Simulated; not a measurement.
**Relaxing H5PbC2SIN6 (P2_1/c) (128 atoms)**

How does H5PbC2SIN6 (P2_1/c) (128 atoms) relax, and what do bonds, charges and levels look like afterwards?

Main program and level: unnamed code; Kohn-Sham DFT, PBE+D4, PAW (set soft_2, large core), plane waves.

### Step 1. Starting point

The cell holds 128 atoms: 40 H, 8 Pb, 16 C, 8 S, 8 I and 48 N. Cell: a = 10.176 Å, b = 11.655 Å, c = 15.526 Å, α = 90.0°, β = 106.4°, γ = 90.0°. It derives from H5PbC2SIN6 (P2_1/c), repeated 1×1×2. H5PbC2SIN6, space group P2_1/c, structure from the Crystallography Open Database, 1 x 1 x 2 conventional cells; every coordinate displaced by a Gaussian of 0.03 Å.

Before any run, some limits are plain. Only the Γ point is sampled, in a cell whose shortest periodic width is 10 Å. No spin–orbit coupling is included, so levels derived from the heavy atoms are approximate.

### Step 2. Single point at the start

A single point comes first, to see the forces before anything moves.

File input.yaml:

```yaml
crystal:
  lattice:
    - [10.1757, 0.0, 0.0]
    - [0.0, 11.6551, 0.0]
    - [-4.39475, 0.0, 14.89082]
  atoms:
    - { symbol: H, position: [0.07236, 0.39522, 0.08144] }
    - { symbol: H, position: [0.92851, 0.89811, 0.17138] }
    - { symbol: H, position: [0.9387, 0.60282, 0.42384] }
    - { symbol: H, position: [0.07164, 0.10202, 0.33215] }
    [... 118 atom lines left out ...]
    - { symbol: "N", position: [0.85381, 0.4417, 0.90552] }
    - { symbol: "N", position: [0.14322, 0.94449, 0.84435] }
    - { symbol: "N", position: [0.1981, 0.19868, 0.5887] }
    - { symbol: "N", position: [0.80871, 0.69891, 0.65989] }
    - { symbol: "N", position: [0.80504, 0.80274, 0.90995] }
    - { symbol: "N", position: [0.19694, 0.3055, 0.8362] }
kpoints:
  mp_grid: { grid: [1, 1, 1] }
hamiltonian:
  xc: pbe
  dispersion: d4
  pseudopotentials: { kind: paw, core: large }
scf:
  occupations: { method: fixed }
output:
  forces: true
  stress: true
  populations: true
  dos:
    method: { smearing: { sigma: 0.1 } }
    de: 0.1
    projected: { site_lists: { C: [C], H: [H], I: [I], "N": ["N"], Pb: [Pb] } }
  eigenvalues: true
```

Started as:

```
$ dft run input.yaml --threads 4 --pin off --max-ram 8192MiB --backend cpu --events-out ev --progress --plain --runs-dir out
```

Elapsed: 22 s, on 4 threads of Intel Xeon 6975P-C (Granite Rapids), shared host; peak memory 2.5 GiB; 79 s of CPU time.

The program notes that potentials were chosen by core size.

Numbers from this run:

```yaml
free_energy: -166852.7512 eV
free_energy_per_atom: -1303.5371 eV/atom
scf_cycles: 13
pressure: 12.83 GPa
r_m_s_force_component: 5.189 eV/Å
longest_force: 21.34 eV/Å
fermi_energy: 4.086 eV
spacing_of_highest_filled_and_lowest_empty_level: 2.372 eV
spilling_of_the_projection: 0.009961
```

The r.m.s. force component of 5.2 eV/Å and the pressure of 13 GPa set the starting point.

Neighbours are counted within 1.60 Å (N-N), 1.27 Å (N-H), 1.79 Å (N-C), 2.89 Å (N-Pb), 2.12 Å (C-S), 3.79 Å (I-Pb), 3.18 Å (Pb-S).

Length of the force by element and coordination:

| element | coordination | atoms | mean length of the force (eV/Å) | spread | least | most |
| --- | --- | --- | --- | --- | --- | --- |
| C | all | 16 | 3.29 | 1.41 | 1.51 | 6.59 |
| H | all | 40 | 11.2 | 3.94 | 4.98 | 20.5 |
| I | all | 8 | 0.245 | 0.0475 | 0.175 | 0.342 |
| N | all | 48 | 7.51 | 5.93 | 0.368 | 21.3 |
| N | 3 | 40 | 6.53 | 5.86 | 0.368 | 21.3 |
| N | 4 | 8 | 12.4 | 3.24 | 8.34 | 16.9 |
| Pb | all | 8 | 3.10 | 0.373 | 2.30 | 3.50 |
| S | all | 8 | 0.850 | 0.861 | 0.269 | 3.05 |

### Step 3. Cell and atoms relaxed

Cell and atoms are freed together, to release stress as well as forces.

input.yaml, the sections that differ from step 2:

```yaml
output:
  forces: true
relax:
  f_tol: 0.05
  max_steps: 200
  cell: {}
# crystal, kpoints, hamiltonian, scf: as in step 2
```

Elapsed: 5 min, on 4 threads; peak memory 2.3 GiB; 18 min of CPU time.

The program notes that the dispersion model switches parameters near this geometry. Further notices: relaxed geometry near dispersion switch.

Step by step (22 of 28):

| step | energy less that of the first step (eV) | largest force component (eV/Å) | pressure (GPa) | volume (Å³) |
| --- | --- | --- | --- | --- |
| 1 | 0.0000 | 18.2969 | 12.83 | 1766.03 |
| 2 | -35.7465 | 3.6595 | 1.90 | 1813.13 |
| 4 | -42.8578 | 2.3224 | -0.72 | 1828.37 |
| 5 | -44.6492 | 1.9528 | -0.74 | 1826.48 |
| 6 | -46.3430 | 2.0562 | -1.43 | 1825.65 |
| 7 | -47.3638 | 2.3924 | -0.14 | 1781.08 |
| 9 | -49.7254 | 0.9057 | -0.21 | 1784.55 |
| 10 | -50.7969 | 0.9859 | -0.22 | 1794.92 |
| 11 | -51.4816 | 1.7416 | -0.23 | 1806.34 |
| 13 | -53.2259 | 0.5263 | -0.22 | 1804.77 |
| 14 | -53.8549 | 0.5064 | -0.16 | 1797.97 |
| 15 | -54.2777 | 0.2856 | -0.12 | 1794.31 |
| 16 | -54.5284 | 0.2793 | 0.03 | 1786.84 |
| 18 | -54.9809 | 0.3975 | -0.31 | 1801.43 |
| 19 | -55.1352 | 0.9026 | -0.52 | 1793.17 |
| 20 | -55.4774 | 0.4095 | -0.23 | 1787.67 |
| 22 | -55.9062 | 0.1502 | -0.05 | 1778.58 |
| 23 | -55.9857 | 0.3835 | -0.05 | 1781.01 |
| 24 | -56.0443 | 0.0355 | -0.07 | 1782.54 |
| 25 | -56.0598 | 0.0294 | 0.03 | 1778.32 |
| 27 | -56.0605 | 0.0085 | -0.01 | 1779.34 |
| 28 | -56.0853 | 0.0086 | -0.01 | 1779.34 |

Relaxation step 26 was tried and not accepted.

| cell as run | before | after | change |
| --- | --- | --- | --- |
| a (Å) | 10.176 | 10.200 | +0.2 % |
| b (Å) | 11.655 | 11.757 | +0.9 % |
| c (Å) | 15.526 | 15.488 | -0.2 % |
| α (°) | 90.00 | 89.99 | -0.0 % |
| β (°) | 106.44 | 106.65 | +0.2 % |
| volume (Å³/atom) | 13.80 | 13.90 | +0.8 % |

The atoms that moved most (Å, as changes of fractional coordinates times the final cell):

| atom | dx | dy | dz | length |
| --- | --- | --- | --- | --- |
| H79 | -1.185 | 1.130 | -0.021 | 1.637 |
| H14 | -1.207 | -1.088 | -0.064 | 1.626 |
| H13 | 1.230 | -1.054 | 0.033 | 1.620 |
| H80 | 1.210 | 1.064 | 0.090 | 1.614 |
| H16 | 1.186 | 1.061 | 0.091 | 1.594 |
| H7 | 0.994 | 0.266 | -1.084 | 1.495 |
| H72 | -0.949 | 0.299 | 1.059 | 1.453 |
| H8 | -0.926 | 0.288 | 1.041 | 1.423 |

The relaxation changed the energy by -438 meV/atom, and atoms moved by 0.62 Å r.m.s., 1.6 Å at most.

### Step 4. Distances and neighbours after relaxation

Density 3.58 g/cm³, 13.90 Å³ an atom.

g(r), total and by pair (bins of 0.2 Å):

| r (Å) | total | N-N | N-H | N-C | N-I | N-Pb | N-S |
| --- | --- | --- | --- | --- | --- | --- | --- |
| 1.00 | 3.29 | 0.00 | 14.05 | 0.00 | 0.00 | 0.00 | 0.00 |
| 1.20 | 0.00 | 0.00 | 0.00 | 0.00 | 0.00 | 0.00 | 0.00 |
| 1.40 | 2.96 | 7.62 | 0.00 | 20.10 | 0.00 | 0.00 | 0.00 |
| 1.60 | 0.49 | 0.00 | 0.00 | 0.00 | 0.00 | 0.00 | 0.00 |
| 1.80 | 0.23 | 0.00 | 0.00 | 0.00 | 0.00 | 0.00 | 0.00 |
| 2.00 | 1.03 | 0.00 | 3.67 | 0.00 | 0.00 | 0.00 | 0.00 |
| 2.20 | 0.72 | 2.08 | 0.00 | 3.05 | 0.00 | 0.00 | 0.00 |
| 2.40 | 0.85 | 1.71 | 0.53 | 2.62 | 0.00 | 2.41 | 0.00 |
| 2.60 | 0.92 | 0.00 | 0.87 | 1.16 | 0.00 | 2.14 | 0.00 |
| 2.80 | 1.19 | 1.23 | 0.78 | 0.00 | 0.00 | 1.85 | 3.90 |
| 3.00 | 0.45 | 0.00 | 0.00 | 0.00 | 0.00 | 0.00 | 0.00 |
| 3.20 | 0.67 | 0.47 | 0.87 | 0.71 | 0.00 | 0.00 | 1.38 |
| 3.40 | 1.14 | 1.51 | 1.01 | 1.25 | 0.00 | 0.00 | 0.00 |
| 3.60 | 1.43 | 2.50 | 1.33 | 0.59 | 2.28 | 2.31 | 2.28 |
| 3.80 | 1.20 | 0.18 | 1.36 | 0.51 | 3.11 | 1.03 | 3.04 |
| 4.00 | 1.22 | 0.77 | 1.19 | 0.45 | 1.89 | 0.95 | 3.69 |
| 4.20 | 1.32 | 1.67 | 1.66 | 0.81 | 1.55 | 0.86 | 1.63 |
| 4.40 | 0.95 | 0.26 | 0.74 | 1.89 | 3.10 | 0.00 | 0.00 |
| 4.60 | 1.10 | 0.69 | 1.41 | 1.04 | 0.00 | 2.80 | 1.40 |
| 4.80 | 0.94 | 1.07 | 1.29 | 0.97 | 1.92 | 1.25 | 0.00 |
| 5.00 | 0.91 | 0.57 | 0.71 | 0.89 | 0.58 | 0.00 | 0.00 |
| 5.20 | 0.86 | 0.83 | 0.97 | 1.09 | 1.11 | 0.56 | 1.11 |
| 5.40 | 0.65 | 0.73 | 0.60 | 0.00 | 0.52 | 0.49 | 0.51 |
| 5.60 | 0.70 | 1.41 | 0.37 | 0.71 | 0.47 | 0.47 | 0.47 |
| 5.80 | 0.87 | 0.69 | 0.88 | 0.00 | 1.29 | 1.30 | 0.00 |
| 6.00 | 0.93 | 0.58 | 1.29 | 1.21 | 1.22 | 1.60 | 1.65 |
| 6.20 | 0.95 | 0.80 | 0.64 | 0.96 | 1.15 | 0.79 | 1.91 |
| 6.40 | 0.87 | 0.33 | 0.93 | 0.18 | 1.45 | 1.46 | 0.54 |

### Step 5. Single point at the relaxed geometry

One more single point at the end of the walk gives the fuller output and checks the residual forces.

File input.yaml:

```yaml
crystal:
  lattice:
    - [10.19984, -0.00052, -0.01105]
    - [-0.0006, 11.75664, 0.00104]
    - [-4.42134, 0.00155, 14.84302]
  atoms:
    - { symbol: H, position: [0.08035, 0.38931, 0.11188] }
    - { symbol: H, position: [0.91896, 0.88916, 0.13831] }
    - { symbol: H, position: [0.91874, 0.61112, 0.38803] }
    - { symbol: H, position: [0.08036, 0.11121, 0.362] }
    [... 118 atom lines left out ...]
    - { symbol: "N", position: [0.85853, 0.44504, 0.90535] }
    - { symbol: "N", position: [0.14122, 0.94477, 0.84469] }
    - { symbol: "N", position: [0.18646, 0.19597, 0.58978] }
    - { symbol: "N", position: [0.81331, 0.69611, 0.66036] }
    - { symbol: "N", position: [0.81304, 0.8046, 0.91024] }
    - { symbol: "N", position: [0.18672, 0.30437, 0.83961] }
kpoints:
  mp_grid: { grid: [1, 1, 1] }
hamiltonian:
  xc: pbe
  dispersion: d4
  pseudopotentials: { kind: paw, core: large }
scf:
  occupations: { method: fixed }
output:
  forces: true
  stress: true
  populations: true
  dos:
    method: { smearing: { sigma: 0.08 } }
    de: 0.1
    projected: { site_lists: { C: [C], H: [H], I: [I], "N": ["N"], Pb: [Pb] } }
  eigenvalues: true
  write_density: true
  write_potential: true
  volumetric_format: npy
```

Wall time 22 s (4 threads); peak memory 2.5 GiB.

The run gave:

```
free energy                                      : -166908.8365 eV
free energy per atom                             : -1303.9753 eV/atom
SCF cycles                                       : 12
pressure                                         : -0.00743 GPa
r.m.s. force component                           : 0.0033 eV/Å
longest force                                    : 0.01137 eV/Å
Fermi energy                                     : 3.462 eV
gap (highest filled to lowest empty level) : 3.014 eV
spilling of the projection                       : 0.008611
```

Löwdin charges by element (they lack the spilled electrons, 0.038 e an atom on average):

| element | coordination | atoms | mean charge (e) | spread | least | most |
| --- | --- | --- | --- | --- | --- | --- |
| C | all | 16 | 0.195 | 0.134 | 0.0608 | 0.330 |
| H | all | 40 | 0.3 | 0.0132 | 0.286 | 0.318 |
| I | all | 8 | -0.435 | 3.0e-4 | -0.435 | -0.434 |
| N | all | 48 | -0.229 | 0.173 | -0.460 | 0.0681 |
| Pb | all | 8 | 0.696 | 1.0e-4 | 0.695 | 0.696 |
| S | all | 8 | -0.172 | 2.0e-4 | -0.173 | -0.172 |

States in the cell by windows of 1 eV, zero at the Fermi level; the larger projections on atomic orbitals stand beside the total:

| from (eV) | to (eV) | total | N p | I p | C p | Pb p | H s | N s |
| --- | --- | --- | --- | --- | --- | --- | --- | --- |
| -18 | -17 | 0.0 | 0.0 | 0.0 | 0.0 | 0.0 | 0.0 | 0.0 |
| -17 | -16 | 86.7 | 6.0 | 0.0 | 1.0 | 0.1 | 2.0 | 8.3 |
| -16 | -15 | 25.3 | 2.4 | 0.0 | 0.9 | 0.0 | 0.9 | 4.3 |
| -15 | -14 | 16.0 | 2.6 | 0.0 | 2.8 | 0.1 | 1.9 | 6.6 |
| -14 | -13 | 12.5 | 1.6 | 0.0 | 3.5 | 0.2 | 0.1 | 1.5 |
| -13 | -12 | 3.5 | 0.5 | 0.0 | 1.0 | 0.0 | 0.0 | 0.4 |
| -12 | -11 | 16.0 | 0.6 | 0.0 | 0.1 | 0.4 | 0.6 | 0.1 |
| -11 | -10 | 32.0 | 17.0 | 0.0 | 4.8 | 0.2 | 1.9 | 2.8 |
| -10 | -9 | 16.0 | 10.0 | 0.0 | 1.4 | 0.1 | 2.2 | 1.0 |
| -9 | -8 | 39.9 | 26.9 | 0.1 | 4.5 | 0.1 | 5.0 | 0.3 |
| -8 | -7 | 40.1 | 21.5 | 0.3 | 2.5 | 0.1 | 4.4 | 0.4 |
| -7 | -6 | 16.0 | 9.1 | 0.1 | 3.7 | 0.1 | 2.0 | 0.0 |
| -6 | -5 | 8.5 | 1.5 | 0.0 | 1.4 | 0.3 | 0.1 | 0.1 |
| -5 | -4 | 20.0 | 9.1 | 0.1 | 3.3 | 1.0 | 0.3 | 0.9 |
| -4 | -3 | 41.6 | 25.8 | 0.8 | 5.2 | 2.5 | 1.0 | 1.9 |
| -3 | -2 | 39.3 | 22.0 | 3.4 | 1.8 | 2.8 | 1.1 | 2.8 |
| -2 | -1 | 53.5 | 15.0 | 24.3 | 1.4 | 1.8 | 0.9 | 1.7 |
| -1 | 0 | 43.8 | 11.0 | 14.5 | 1.8 | 0.9 | 0.3 | 0.6 |
| 0 | 1 | 1.2 | 0.3 | 0.3 | 0.1 | 0.0 | 0.0 | 0.0 |
| 1 | 2 | 0.0 | 0.0 | 0.0 | 0.0 | 0.0 | 0.0 | 0.0 |
| 2 | 3 | 0.6 | 0.1 | 0.0 | 0.1 | 0.3 | 0.0 | 0.0 |
| 3 | 4 | 35.0 | 5.3 | 1.2 | 3.9 | 17.3 | 1.0 | 1.8 |
| 4 | 5 | 46.3 | 10.2 | 0.8 | 9.2 | 13.7 | 2.2 | 2.5 |

The curve was stored every 0.100 eV, coarse against its broadening of 0.08 eV, so these counts are rough.

With fixed occupations the program's Fermi level is the highest filled level; weight inside the gap is the broadening of levels at its edges.

Between -23 and -18 eV lie 48 more states.

Not all projections were asked for or kept, so they needn't add up to the total.

The levels nearest the highest filled one (over half full), pooled over k-points and spins:

| level less the highest filled one (eV) | occupation |
| --- | --- |
| -0.265 | 2 |
| -0.265 | 2 |
| -0.151 | 2 |
| -0.150 | 2 |
| -0.15 | 2 |
| 0 | 2 |
| 3.01 | 0 |
| 3.18 | 0 |
| 3.18 | 0 |
| 3.28 | 0 |
| 3.30 | 0 |
| 3.33 | 0 |

Mean Löwdin charges: C +0.20, H +0.30, I -0.43, N -0.23, Pb +0.70, S -0.17 e (they miss 0.86 % of the electrons, so they add up to more than the cell's charge).

### Step 6. Outcome

```json
{
  "energy change in the relaxation": "-438.2 meV/atom",
  "r.m.s. displacement": "0.617 Å",
  "largest displacement": "1.637 Å",
  "free energy per atom": "-1303.9753 eV/atom",
  "density": "3.578 g/cm³",
  "pressure": "-0.00743 GPa",
  "r.m.s. force component": "0.0033 eV/Å",
  "gap (highest filled to lowest empty level)": "3.014 eV",
  "wall time of the 3 DFT runs": "5.7 min"
}
```

In words: Relaxation lowers the energy by 438 meV/atom and moves atoms by 0.62 Å r.m.s.; the r.m.s. force component goes from 5.2 to 0.0033 eV/Å, the pressure goes from 13 to -0.0074 GPa, and the gap from 2.37 to 3.01 eV. Displacements are taken in the final cell, so they leave out its strain. The cell grew by 0.8 % in volume. First to last step the energy falls by 56.085 eV; the largest move, 1.64 Å, is that of H79, with 3 other atoms within 2 % of it. Between filled and empty levels lie 3.01 eV at Γ alone; the mesh holds the band edges only if they fold onto it, so the gap at this level can be narrower or closed.

**Limits.** The program warns that the dispersion model switches its C6 values near this geometry, which can put artefacts into forces and pressure. The relaxed geometry lies near a switch of the dispersion model's C6 values, so it may be an artefact of their interpolation. Forces of over 1 eV/Å at the start, largest on H, show that the listed positions lie far from a minimum at this level.

[Logs are printed without paths, hosts, clocks, repeated set-up lines and the standing remarks that a program may print on its own settings, such as how far it seeks lower states.]

[Hosts, paths, dates, database ids (printed as entryN), source tags and the programs' standing remarks are cut or masked in the printed files.]
